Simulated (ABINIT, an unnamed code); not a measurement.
# GeS (Pnma): G0W0 with ABINIT, start to end

Aim: the G0W0 gap of GeS (Pnma) on PBE, step by step.

Program: ABINIT 10.8.3. Level of theory: PBE and many-body steps on it, plane waves. Results are calculated unless marked as measured.

**What was measured.**

- Gap 1.78 eV: optical gap: neutral exciton X, direct transition at Gamma, polarized along armchair; exciton binding not added; photoluminescence and reflectance contrast; 5 K; bulk crystal (“Anisotropic Optical and Vibrational Properties of GeS”, 2021, pmc:8624986).

- Gap 1.778 eV: optical gap: free neutral exciton (X) energy extrapolated to 0 K, armchair polarized, from PL; temperature-dependent photoluminescence, O'Donnell fit; 0 K; bulk crystal (about 50 nm thick flake encapsulated in h-BN) (“Optical properties of orthorhombic germanium sulfide: Unveiling the Anisotropic Nature of Wannier Exciton”, 2023, arxiv:2305.00174).

**1. The structure**

It takes space group Pnma (No. 62, orthorhombic). Conventional cell: a = 10.481 Å, b = 3.646 Å, c = 4.299 Å, α = 90.00°, β = 90.00°, γ = 90.00°. Nearest to Ge lie 3 S at 2.44 to 2.45 Å. S has 3 Ge at 2.44 to 2.45 Å nearest. Farther neighbours and most contacts between anions are not listed.

Coordinates:

```cif
data_structure
_symmetry_space_group_name_H-M 'Pnma'
_symmetry_Int_Tables_number 62
_cell_length_a 10.4810
_cell_length_b 3.6460
_cell_length_c 4.2990
_cell_angle_alpha 90.000
_cell_angle_beta 90.000
_cell_angle_gamma 90.000
_cell_volume 164.28
loop_
_atom_site_label
_atom_site_type_symbol
_atom_site_symmetry_multiplicity
_atom_site_Wyckoff_symbol
_atom_site_fract_x
_atom_site_fract_y
_atom_site_fract_z
_atom_site_occupancy
Ge1 Ge 4 c 0.12210 0.25000 0.12770 1
S1 S 4 c 0.84950 0.25000 0.50230 1
```

The cell and positions come from the Crystallography Open Database and are kept as given unless a step says otherwise.

**2. Ground state**

This step: ABINIT 10.8.3; DFT, PBE, plane waves, norm-conserving pseudopotentials.

The ground-state density comes first.

Contents of run.abi:

```
acell 3*1.0 Angstrom
rprim 
  10.481000000000 0.000000000000 0.000000000000
  0.000000000000 3.646000000000 0.000000000000
  0.000000000000 0.000000000000 4.299000000000
ntypat 2
znucl 32 16
natom 8
typat 1 1 1 1 2 2 2 2
xred 
  0.122100000000 0.250000000000 0.127700000000
  0.377900000000 0.750000000000 0.627700000000
  0.622100000000 0.250000000000 0.372300000000
  0.877900000000 0.750000000000 0.872300000000
  0.849500000000 0.250000000000 0.502300000000
  0.650500000000 0.750000000000 0.002300000000
  0.349500000000 0.250000000000 0.997700000000
  0.150500000000 0.750000000000 0.497700000000
pp_dirpath "pseudos"
pseudos "Ge.upf, S.upf"
ecut 56
ngkpt 2 6 6
nshiftk 1
shiftk 0 0 0
kptopt 1
chksymbreak 0
nband 64
occopt 1
tolvrs 1e-10
nstep 60
prtwf 0
optforces 0
optstress 0
indata_prefix "in"
outdata_prefix "out"
tmpdata_prefix "tmp"
```

The run is started by

```bash
OMP_NUM_THREADS=1 mpirun -n 8 abinit run.abi > log
```

Numbers of over 12 decimals in the logs are rounded to 6 here.

Output:

```text
.Version 10.8.3 of ABINIT. v10.8.2 released Aug 2026.

 Symmetries : space group Pn m a (# 62); Bravais oP (primitive ortho.)
================================================================================
 Values of the parameters that define the memory need of the present run
     intxc =       0    ionmov =       0      iscf =       7    lmnmax =       6
     lnmax =       6     mgfft =     135  mpssoang =       3    mqgrid =    6673
     natom =       8  nloc_mem =       1    nspden =       1   nspinor =       1
    nsppol =       1      nsym =       8    n1xccc =    2501    ntypat =       2
    occopt =       1   xclevel =       2
-    mband =          64        mffmem =           1         mkmem =           4
       mpw =       22236          nfft =      388800          nkpt =          32
================================================================================
  Rough estimation (10% accuracy) of disk space for files :
================================================================================

--------------------------------------------------------------------------------
------------- Echo of variables that govern the present computation ------------
--------------------------------------------------------------------------------
 -outvars: echo values of preprocessed input variables --------
            acell      1.8897261259E+00  1.8897261259E+00  1.8897261259E+00 Bohr

      chksymbreak           0
             ecut      5.60000000E+01 Hartree
-          fftalg         312

              ixc     -101130
              kpt      0.00000000E+00  0.00000000E+00  0.00000000E+00
                       5.00000000E-01  0.00000000E+00  0.00000000E+00
                       0.00000000E+00  1.66666667E-01  0.00000000E+00
                       5.00000000E-01  1.66666667E-01  0.00000000E+00
                       0.00000000E+00  3.33333333E-01  0.00000000E+00
                       5.00000000E-01  3.33333333E-01  0.00000000E+00
                       0.00000000E+00  5.00000000E-01  0.00000000E+00
                       5.00000000E-01  5.00000000E-01  0.00000000E+00
                       0.00000000E+00  0.00000000E+00  1.66666667E-01
   [... 21 further rows ...]
                       0.00000000E+00  5.00000000E-01  5.00000000E-01
                       5.00000000E-01  5.00000000E-01  5.00000000E-01
         kptrlatt        2    0    0      0    6    0      0    0    6
          kptrlen      3.96124391E+01
P           mkmem           4
            natom           8
            nband          64
            ngfft         135      48      60
             nkpt          32
            nstep          60
             nsym           8
           ntypat           2
              occ      2.000000  2.000000  2.000000  2.000000  2.000000  2.000000
                       2.000000  2.000000  2.000000  2.000000  2.000000  2.000000
                       2.000000  2.000000  2.000000  2.000000  2.000000  2.000000
                       2.000000  2.000000  2.000000  2.000000  2.000000  2.000000
                       2.000000  2.000000  2.000000  2.000000  2.000000  2.000000
                       2.000000  2.000000  2.000000  2.000000  2.000000  2.000000
                       2.000000  2.000000  2.000000  2.000000  2.000000  2.000000
                       2.000000  2.000000  2.000000  2.000000  2.000000  2.000000
                       2.000000  2.000000  2.000000  2.000000  2.000000  2.000000
                       2.000000  2.000000  0.000000  0.000000  0.000000  0.000000
                       0.000000  0.000000  0.000000  0.000000
        optforces           0
        optstress           0
            prtwf           0
            rprim      1.0481000000E+01  0.0000000000E+00  0.0000000000E+00
[...]
spgroup          62

           tolvrs      1.00000000E-10

             xred      1.2210000000E-01  2.5000000000E-01  1.2770000000E-01
[...]
znucl       32.00000   16.00000

================================================================================

 chkinp: Checking input parameters for consistency.

================================================================================
== DATASET  1 ==================================================================
-   mpi_nproc: 8, omp_nthreads: 1 (-1 if OMP is not activated)

--- !DatasetInfo
iteration_state: {dtset: 1, }
dimensions: {natom: 8, nkpt: 32, mband: 64, nsppol: 1, nspinor: 1, nspden: 1, mpw: 22236, }
cutoff_energies: {ecut:  56.0, pawecutdg:  -1.0, }
electrons: {nelect:   1.12000000E+02, charge:   0.00000000E+00, occopt:   1.00000000E+00, tsmear:   1.00000000E-02, }

 Real(R)+Recip(G) space primitive vectors, cartesian coordinates (Bohr,Bohr^-1):
 R(1)= 19.8062195  0.0000000  0.0000000  G(1)=  0.0504892  0.0000000  0.0000000
 R(2)=  0.0000000  6.8899415  0.0000000  G(2)=  0.0000000  0.1451391  0.0000000
 R(3)=  0.0000000  0.0000000  8.1239326  G(3)=  0.0000000  0.0000000  0.1230931
 Unit cell volume ucvol=  1.1086218E+03 bohr^3
 Angles (23,13,12)=  9.00000000E+01  9.00000000E+01  9.00000000E+01 degrees

 getcut: wavevector=  0.0000  0.0000  0.0000  ngfft= 135  48  60
         ecut(hartree)=     56.000   => boxcut(ratio)=   2.00837

--- Pseudopotential description ------------------------------------------------
- Ge Generated using ONCVPSP code by D. R. Hamann
[...]
pspatm: atomic psp has been read  and splines computed

   1.42068506E+04                                ecore*ucvol(ha*bohr**3)
--------------------------------------------------------------------------------

_setup2: Arith. and geom. avg. npw (full set) are   22193.597   22193.586

================================================================================

--- !BeginCycle
iteration_state: {dtset: 1, }
solver: {iscf: 7, nstep: 60, nline: 4, wfoptalg: 0, }
tolerances: {tolvrs: 1.00E-10, }

     iter   Etot(hartree)      deltaE(h)  residm     vres2
 ETOT  1  -1144.2750475585    -1.144E+03 8.317E-01 2.418E+04
 ETOT  2  -1155.4470787760    -1.117E+01 1.510E-01 6.109E+04
 ETOT  3  -1161.9492892995    -6.502E+00 4.498E-02 5.158E+03
 ETOT  4  -1162.2734428112    -3.242E-01 6.008E-02 3.299E+03
 ETOT  5  -1162.5054497569    -2.320E-01 2.614E-02 1.382E+03
 ETOT  6  -1162.5915369829    -8.609E-02 7.950E-03 6.760E+02
 ETOT  7  -1162.6600454890    -6.851E-02 8.611E-03 9.475E+01
 ETOT  8  -1162.6710308190    -1.099E-02 4.941E-03 1.736E+00
 ETOT  9  -1162.6712229454    -1.921E-04 6.006E-03 1.302E-02
 ETOT 10  -1162.6712249804    -2.035E-06 3.951E-03 1.463E-04
 ETOT 11  -1162.6712249906    -1.014E-08 2.679E-03 1.035E-05
 ETOT 12  -1162.6712249912    -6.557E-10 8.702E-04 5.946E-07
 ETOT 13  -1162.6712249914    -2.046E-10 3.610E-04 1.068E-08
 ETOT 14  -1162.6712249914     7.367E-11 5.146E-04 5.096E-10
 ETOT 15  -1162.6712249913     6.412E-11 1.498E-04 3.047E-11

 At SCF step   15       vres2   =  3.05E-11 < tolvrs=  1.00E-10 =>converged.

--- !ResultsGS
iteration_state: {dtset: 1, }
comment   : Summary of ground state results
lattice_vectors:
- [ 19.8062195,   0.0000000,   0.0000000, ]
- [  0.0000000,   6.8899415,   0.0000000, ]
- [  0.0000000,   0.0000000,   8.1239326, ]
lattice_lengths: [  19.80622,    6.88994,    8.12393, ]
lattice_angles: [ 90.000,  90.000,  90.000, ] # degrees, (23, 13, 12)
lattice_volume:   1.1086218E+03
convergence: {deltae:  6.412E-11, res2:  3.047E-11, residm:  1.498E-04, diffor:  0.000E+00, }
etotal    :  -1.16267122E+03
entropy   :   0.00000000E+00
fermie    :   1.99365865E-01
cartesian_stress_tensor: null
pressure_GPa: null
xred      :
- [  1.2210E-01,   2.5000E-01,   1.2770E-01, Ge]
- [  3.7790E-01,   7.5000E-01,   6.2770E-01, Ge]
- [  6.2210E-01,   2.5000E-01,   3.7230E-01, Ge]
- [  8.7790E-01,   7.5000E-01,   8.7230E-01, Ge]
- [  8.4950E-01,   2.5000E-01,   5.0230E-01,  S]
- [  6.5050E-01,   7.5000E-01,   2.3000E-03,  S]
- [  3.4950E-01,   2.5000E-01,   9.9770E-01,  S]
- [  1.5050E-01,   7.5000E-01,   4.9770E-01,  S]
cartesian_forces: null
force_length_stats: {min: null, max: null, mean: null, }

 Integrated electronic density in atomic spheres:
 ------------------------------------------------
 Atom  Sphere_radius  Integrated_density
[...]
================================================================================

 ----iterations are completed or convergence reached----

 Mean square residual over all n,k,spin=   25.629E-08; max=  14.981E-05
 reduced coordinates (array xred) for    8 atoms
[...]
0.877900000000      0.750000000000      0.872300000000
       0.849500000000      0.250000000000      0.502300000000
       0.650500000000      0.750000000000      0.002300000000
       0.349500000000      0.250000000000      0.997700000000
       0.150500000000      0.750000000000      0.497700000000
 rms dE/dt=  0.0000E+00; max dE/dt=  0.0000E+00; dE/dt below (all hartree)
    1       0.000000000000      0.000000000000      0.000000000000
    2       0.000000000000      0.000000000000      0.000000000000
    3       0.000000000000      0.000000000000      0.000000000000
    4       0.000000000000      0.000000000000      0.000000000000
    5       0.000000000000      0.000000000000      0.000000000000
    6       0.000000000000      0.000000000000      0.000000000000
    7       0.000000000000      0.000000000000      0.000000000000
    8       0.000000000000      0.000000000000      0.000000000000

 cartesian coordinates (angstrom) at end:
    1      1.279730     0.911500     0.548982
    2      3.960770     2.734500     2.698482
    3      6.520230     0.911500     1.600518
    4      9.201270     2.734500     3.750018
    5      8.903609     0.911500     2.159388
    6      6.817890     2.734500     0.0098877
    7      3.663110     0.911500     4.289112
    8      1.577390     2.734500     2.139612
 length scales=  1.889726125908  1.889726125908  1.889726125908 bohr
              =  1.000000000000  1.000000000000  1.000000000000 angstroms
 prteigrs : about to open file out_EIG
 Fermi (or HOMO) energy (hartree) =   0.19937   Average Vxc (hartree)=  -0.37523
 Eigenvalues (hartree) for nkpt=  32  k points:
 kpt#   1, nband= 64, wtk=  0.01389, kpt=  0.0000  0.0000  0.0000 (reduced coord)
  -5.81064   -5.81064   -5.81064   -5.81064   -3.86853   -3.86853   -3.86853   -3.86853
  -3.86823   -3.86823   -3.86823   -3.86822   -3.86655   -3.86655   -3.86655   -3.86655
  -0.69849   -0.69837   -0.69821   -0.69814   -0.69807   -0.69801   -0.69799   -0.69795
  -0.69686   -0.69684   -0.69662   -0.69659   -0.69656   -0.69649   -0.69598   -0.69584
  -0.69584   -0.69582   -0.69566   -0.69564   -0.33786   -0.32374   -0.27877   -0.25494
  -0.09590   -0.07289   -0.01348    0.01105    0.02016    0.04979    0.05947    0.06811
   0.07110    0.08512    0.11818    0.12365    0.13821    0.16822    0.16849    0.19937
   0.24091    0.29422    0.30182    0.31173    0.31561    0.32457    0.34498    0.37288
 prteigrs : prtvol=0 or 1, do not print more k-points.

--- !EnergyTerms
iteration_state     : {dtset: 1, }
comment             : Components of total free energy in Hartree
kinetic             :  5.50658261622177E+02
hartree             :  5.12948502349084E+02
xc                  : -1.22625855345445E+02
Ewald energy        : -5.08470823781439E+02
psp_core            :  1.28148752367402E+01
local_psp           : -1.32589816751570E+03
non_local_psp       : -2.82098017556732E+02
total_energy        : -1.16267122499131E+03
total_energy_eV     : -3.16378957803264E+04
band_energy         : -1.67673983660089E+02

== END DATASET(S) ==============================================================
================================================================================

 -outvars: echo values of variables after computation  --------
           etotal     -1.1626712250E+03
            nband          64
             nkpt          32
          spgroup          62
 [... the other variables as echoed above ...]

 Calculation completed.
```

The job ended after 4.1 min (8 MPI ranks of AMD EPYC 9R45, shared host; peak memory 2.2 GiB).

Numbers from this step:

| Quantity | Value |
| --- | --- |
| total energy | -31637.8958 eV |
| gap | 1.130 eV |
| k of the valence top | 0, 0, 0 |
| k of the conduction bottom | 0, 0, 0 |
| least direct gap | 1.130 eV |

The gap is direct, at Γ.

(Continued in part 2 of 3.)

[Paths, hosts, dates, memory and timing lines, banners, echoed tables and standing remarks are left out of the program output.]

[Logs are printed without paths, hosts, clocks, repeated set-up lines and the standing remarks that a program may print on its own settings, such as how far it seeks lower states.]

[Runs of the session that timed out or met a known fault of the program may be left out.]

[Hosts, paths, dates, database ids (printed as entryN), source tags and the programs' standing remarks are cut or masked in the printed files.]

[G0W0 gaps are taken among the corrected bands and points alone; a level outside them can change the order at an edge.]

[Where the unnamed code stands beside ABINIT at settings called matched, ABINIT's density can come from a denser mesh and the files from another edition; pairs whose starting gaps differed by over 0.03 eV were left out, so agreement reads better than it is.]
